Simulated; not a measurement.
# The self-interstitial Si_i (8-fold void) in SiO2 (P3_121) at charge +1, part 2 of 3

Wanted: the geometry of Si_i (8-fold void) at charge +1 in SiO2 (P3_121), and the states that it brings. We take a cell of 72 host atoms with 1 Si put in.

Plane-wave PAW DFT, r2SCAN, HSE06 and PBE0 form with 0.4 exact exchange; relaxation and single points of a defect supercell at fixed charge in a uniform background.

So far: The starting structure; Geometry, r2SCAN.

## 3. Relaxation, HSE06

Level of this step: plane-wave PAW DFT, HSE06; relaxation of all atoms of a supercell at fixed charge in a uniform background; PAW set soft_1.

A change of functional changes the forces, most of all where a carrier localises, so the structure is relaxed again under HSE06.

The sampling is now the zone centre alone.

qp1_M1.hrelax/input.yaml reads:

```yaml
crystal:
  checkpoint: "../qp1_M1.relax.run"
  host: checkpoint
total_charge: 1
basis:
  ecutwfc: 420
  xc_grid: 2
hamiltonian:
  xc: hse06
  pseudopotentials: { kind: paw, paw: { folder: soft_1 } }
kpoints:
  mp_grid: { grid: [1, 1, 1] }
magnetization:
  spin_polarized: true
  initial_magnetization: 1
  spin_locking: { lock_magnetization: hard }
scf:
  occupations: { method: fixed }
  max_iter: 60
output:
  forces: true
  charged_corrections:
    epsilon: [2.49, 2.49, 2.52]
    static_epsilon: [4.64, 4.64, 4.86]
    defect_position: [1.0, 0.173476, 0.083333]
relax:
  f_tol: 0.03
  max_steps: 40
  escape_saddle: false
checkpoint:
  write: "../qp1_M1.hrelax.run"
  compress: false
  write_wavefunctions: true
  write_every: 100000
```

The run is started by

```bash
dft run input.yaml --threads 8 --pin off --max-ram 18841MiB --backend cpu --events-out ev --progress --plain --runs-dir out
```

Numbers of over 12 decimals in the logs are rounded to 6 here.

Log:

```text
[...]
crystal.checkpoint: the structure is that of <dir>, a `relax` run, at its step 12: its result, under r2scan at a charge of 1 e; 73 atoms read, 0 with a starting moment; this deck's functional is hse06; no density is read with it (checkpoint.read); [...]
exact exchange: scf.exx.singularity resolves to wigner_seitz, which cuts the screened interaction at the faces of the exchange supercell's Wigner-Seitz cell, so that each pair interacts once, at the shortest of its separations (the periodic images that this [...]
[...]
davidson cushion auto → on  (no smearing: the cushion is to keep the highest requested band from converging to the state above it; pin scf.eigensolver.cushion to override)
Crystal: 73 atoms, lattice volume = 908.797 Å³
Basis set: ecut = 420 eV, 17845 PW (Γ), exchange–correlation on 144×144×150 points (8 copies of the dense FFT grid, shifted against one another)
Bands: 267, of which v1, the nominal top of the filled ones, is band 194 counted from 1 (193 counted from 0)
Symmetry: 1 space group operations
[...]
k-points: 1
[...]
Starting moments: Σ|m| = 1 μB on 73 of 73 sites
[...]
SCF iter  12: F=-43213.480312 eV  HF=-43213.480312 eV  |F-HF|=1.09e-7  |Δ(HF+E_count)|=   9.24e-7  Δρ=3.47e-6 (↑3.47e-6 ↓3.14e-6)  dr2=7.27e-8  dr2_m=6.05e-8  M=1.000 μB ∫|m|=1.112 μB  ethr=5.65e-10  ⟨swp⟩=4.0  Hψ=1575  notcnv=0
SCF 1 converged in 12 iterations: F = -43213.480312 eV  dr2 = 7.27e-8
[...]
Starting moments: Σ|m| = 1 μB on 73 of 73 sites; this step starts from the density that it was given
[...]
Exchange kernel: α = 0.2500, screened, ω = 0.2079 Å⁻¹, Wigner–Seitz truncation, v(0) = 892.1128 eV·Å³, q-mesh 1×1×1, nearest image of the exchange supercell L = 9.84 Å, pair-density grid 45×45×54, without the augmentation charges, whose exchange is taken in [...]
Frozen-core exchange: fock
[...]
SCF iter   6: F=-43222.125699 eV  HF=-43222.125704 eV  |F-HF|=5.03e-6  |Δ(HF+E_count)|=   2.18e-4  Δρ=3.25e-5 (↑3.22e-5 ↓3.25e-5)  dr2=1.44e-5  dr2_m=2.11e-6  M=1.000 μB ∫|m|=1.172 μB  ethr=1.81e-7  ⟨swp⟩=4.5  Hψ=1528  notcnv=0
SCF 2 stopped early in 6 iterations: F = -43222.125699 eV  dr2 = 1.44e-5
  Residual-converged pass: ⟨swp⟩=4.0  Hψ=1645  notcnv=0  max |occ|·‖R‖ = 5.3e-6 eV (tolerance 6.7e-6 eV)  dr2=1.44e-5  dr2_m=2.12e-6  dr2_onsite=1.39e-6  max |Δocc| = 0.0e0
hybrid outer 1: dexx = +1.412e-1 eV, tail = 1.72e-4 eV
SCF iter   1: F=—  HF=-43222.124575 eV  |F-HF|=—  |Δ(HF+E_count)|=         —  Δρ=1.63e-5 (↑1.63e-5 ↓1.61e-5)  dr2=2.09e-6  dr2_m=6.58e-7  M=1.000 μB ∫|m|=1.172 μB  β_m=0.30  ethr=2.23e-7  ⟨swp⟩=7.0  Hψ=1384  notcnv=0
[...]
SCF iter   5: F=-43222.124581 eV  HF=-43222.124581 eV  |F-HF|=3.66e-8  |Δ(HF+E_count)|=   1.30e-7  Δρ=1.35e-6 (↑1.35e-6 ↓1.31e-6)  dr2=4.83e-8  dr2_m=2.20e-9  M=1.000 μB ∫|m|=1.173 μB  ethr=3.21e-11  ⟨swp⟩=7.5  Hψ=1880  notcnv=0  defer=6
SCF 3 converged in 5 iterations: F = -43222.124581 eV  dr2 = 4.83e-8
[...]
hybrid outer 2: dexx = +3.495e-6 eV, tail = 1.30e-7 eV, Δε = 1.92e-3 eV (about 5.76e-5 eV left of the loop's levels), ΔF = 5.06e-3 eV/Å (tail 4.64e-4)
this state was not tested for a lower state beside it, because the functional holds exact exchange (a hybrid, or Hartree-Fock), whose exchange loop this test does not read (fock_operator); [...]
relax step   1: F+E_penalty+E_count = -43222.12458086 eV  Δ(F+E_penalty+E_count) = +0.000e0 eV  max|allowed force component| = 1.183e-1 eV/Å  Δτ_max = 0.0000 Å  (23 SCF iters, accepted)
[...]
relax step   2: F+E_penalty+E_count = -43222.13353578 eV  Δ(F+E_penalty+E_count) = -8.955e-3 eV  max|allowed force component| = 8.345e-2 eV/Å  Δτ_max = 0.0075 Å  (9 SCF iters, accepted)
relax step   3: F+E_penalty+E_count = -43222.14173874 eV  Δ(F+E_penalty+E_count) = -8.203e-3 eV  max|allowed force component| = 1.584e-1 eV/Å  Δτ_max = 0.0185 Å  (10 SCF iters, accepted)
relax step   4: F+E_penalty+E_count = -43222.12692719 eV  Δ(F+E_penalty+E_count) = +1.481e-2 eV  max|allowed force component| = 4.430e-1 eV/Å  Δτ_max = 0.0427 Å  (9 SCF iters, dr2 threshold 1.25e-5 eV, rejected (line search))
relax step   5: F+E_penalty+E_count = -43222.14262356 eV  Δ(F+E_penalty+E_count) = -8.848e-4 eV  max|allowed force component| = 1.493e-1 eV/Å  Δτ_max = 0.0111 Å  (10 SCF iters, accepted)
relax step   6: F+E_penalty+E_count = -43222.14178679 eV  Δ(F+E_penalty+E_count) = +8.368e-4 eV  max|allowed force component| = 2.519e-1 eV/Å  Δτ_max = 0.1000 Å  (10 SCF iters, dr2 threshold 1.98e-5 eV, rejected (line search))
relax step   7: F+E_penalty+E_count = -43222.14979497 eV  Δ(F+E_penalty+E_count) = -7.171e-3 eV  max|allowed force component| = 8.687e-2 eV/Å  Δτ_max = 0.0256 Å  (10 SCF iters, accepted)
relax step   8: F+E_penalty+E_count = -43222.15255356 eV  Δ(F+E_penalty+E_count) = -2.759e-3 eV  max|allowed force component| = 1.344e-2 eV/Å  Δτ_max = 0.0249 Å  (9 SCF iters, dr2 threshold 2.56e-6 eV, accepted)
[...]
relax step   9: F+E_penalty+E_count = -43222.15255363 eV  Δ(F+E_penalty+E_count) = -7.189e-8 eV  max|allowed force component| = 1.343e-2 eV/Å  Δτ_max = 0.0000 Å  (4 SCF iters, accepted)
hybrid SCF converged: 2 outer / 4 inner (+0 warm-up), last move |dexx| = 8.23e-10 eV, tail = 7.80e-9 eV
Magnetization: 1.0000 μB (194.0000 up, 193.0000 down)
Absolute magnetization: 1.1773 μB (∫|ρ↑−ρ↓|, with the PAW one-centre terms)
[...]
Per-site moments (μB) at R_I (Å): [(0.00299298, 0.665479), (0.000338138, 0.655361), (0.000846136, 0.659640), [... 70 left out ...]
Free energy (F): -43222.152554 eV
[...]
Internal energy: -43222.152554 eV  (E = F + TS)
E sigma→0 (E₀):  -43222.152554 eV
Fermi energy:    5.410132 (↑ 5.410132, ↓ 3.202158) eV
[...]
--- Forces (eV/Å), atoms counted from 1 ---
  atom   1  Si     0.00613180     0.00686570    -0.00286665
  atom   2  Si     0.00335714     0.01184739    -0.00403811
  [... 3 atoms left out ...]
  atom   6  O      0.00566810     0.00386444     0.01144489
  atom   7  O     -0.00426673    -0.00289125    -0.00682719
  [... 5 atoms left out ...]
  atom  13  O      0.00763395    -0.00336615     0.00686163
  [... 25 atoms left out ...]
  atom  39  Si    -0.00570475     0.00229284     0.00278071
  [... 4 atoms left out ...]
  atom  44  O      0.00061060    -0.00905734    -0.00448116
  [... 9 atoms left out ...]
  atom  54  O     -0.00222948    -0.00465285    -0.01262800
  [... 4 atoms left out ...]
  atom  59  O      0.00675263     0.00532006     0.00383934
  [... 13 atoms left out ...]
  atom  73  Si     0.00143110    -0.00406076     0.00088713
  max |Σ_I F_I| component: 2.35e-5 eV/Å
[...]
--- Band table (eV) ---
[...]
guard bands above this table: 25 of the run's 267 bands. The solve was not asked for them (output.publish_guard_bands: true or output.eigenvalues: true publishes all)
--- Relaxed structure (9 steps of the walk, 7 accepted, 0 SCFs on fresh bases) ---
  F+E_penalty+E_count = -43222.15255363 eV   max|allowed force component| = 1.343e-2 eV/Å
  atoms:
    - { symbol: Si, position: [0.287033, 0.271820, -0.004467] }
    - { symbol: Si, position: [-0.018093, 0.221860, 0.341340] }
    [... 3 atoms left out ...]
    - { symbol: O, position: [0.067596, 0.333764, 0.211384] }
    - { symbol: O, position: [0.248028, 0.131835, 0.091731] }
    [... 5 atoms left out ...]
    - { symbol: O, position: [0.169299, 0.232796, 0.874868] }
    [... 25 atoms left out ...]
    - { symbol: Si, position: [0.713170, -0.015281, 0.171357] }
    [... 4 atoms left out ...]
    - { symbol: O, position: [0.831154, 0.064073, 0.291727] }
    [... 9 atoms left out ...]
    - { symbol: O, position: [0.932971, 0.266414, 0.955122] }
    [... 4 atoms left out ...]
    - { symbol: O, position: [0.752506, 0.883373, 0.075913] }
    [... 13 atoms left out ...]
    - { symbol: Si, position: [0.000396, 0.178832, 0.083299] }
```

It took 10 min on 8 threads of Arm Neoverse V2, shared host; peak memory 2.6 GiB.

Relaxation path:

| step | energy less that of the first step (eV) | largest force component (eV/Å) |
| --- | --- | --- |
| 1 | 0.0000 | 0.1183 |
| 2 | -0.0090 | 0.0835 |
| 3 | -0.0172 | 0.1584 |
| 4 | -0.0023 | 0.4430 |
| 5 | -0.0180 | 0.1493 |
| 6 | -0.0172 | 0.2519 |
| 7 | -0.0252 | 0.0869 |
| 8 | -0.0280 | 0.0134 |
| 9 | -0.0280 | 0.0134 |

Relaxation steps 4, 6 were tried and not accepted.

The atoms that moved most (Å):

| atom | dx | dy | dz | length |
| --- | --- | --- | --- | --- |
| O7 | -0.023 | -0.037 | -0.028 | 0.052 |
| O59 | 0.039 | -0.003 | 0.029 | 0.049 |
| O15 | 0.010 | 0.023 | 0.021 | 0.033 |
| O61 | 0.015 | -0.014 | -0.024 | 0.032 |
| O5 | 0.011 | -0.026 | 0.014 | 0.032 |
| O25 | 0.014 | -0.020 | -0.019 | 0.031 |
| O23 | 0.001 | -0.022 | 0.021 | 0.030 |
| O41 | 0.009 | -0.022 | 0.019 | 0.030 |

The largest force component ends at 0.0134 eV/Å, within the tolerance of 0.03 eV/Å. The energy fell by 0.03 eV.

Neighbours of Si73 at the end:

| atom | distance (Å) |
| --- | --- |
| O6 | 1.918 |
| O54 | 1.919 |
| Si1 | 2.668 |
| Si39 | 2.674 |
| O13 | 2.695 |
| O44 | 2.696 |
| O7 | 2.700 |
| O59 | 2.706 |

(Part 2 of 3 ends here.)

[Logs are printed without paths, hosts, clocks, repeated set-up lines and the standing remarks that a program may print on its own settings, such as how far it seeks lower states.]

[Hosts, paths, dates, database ids (printed as entryN), source tags and the programs' standing remarks are cut or masked in the printed files.]

[A defect's name tells the site on which it was built; relaxed atoms can leave that site.]

[For some hosts the program warned that the k-mesh of the response run may be too coarse for force constants and the static dielectric constant; such warnings are not shown here.]
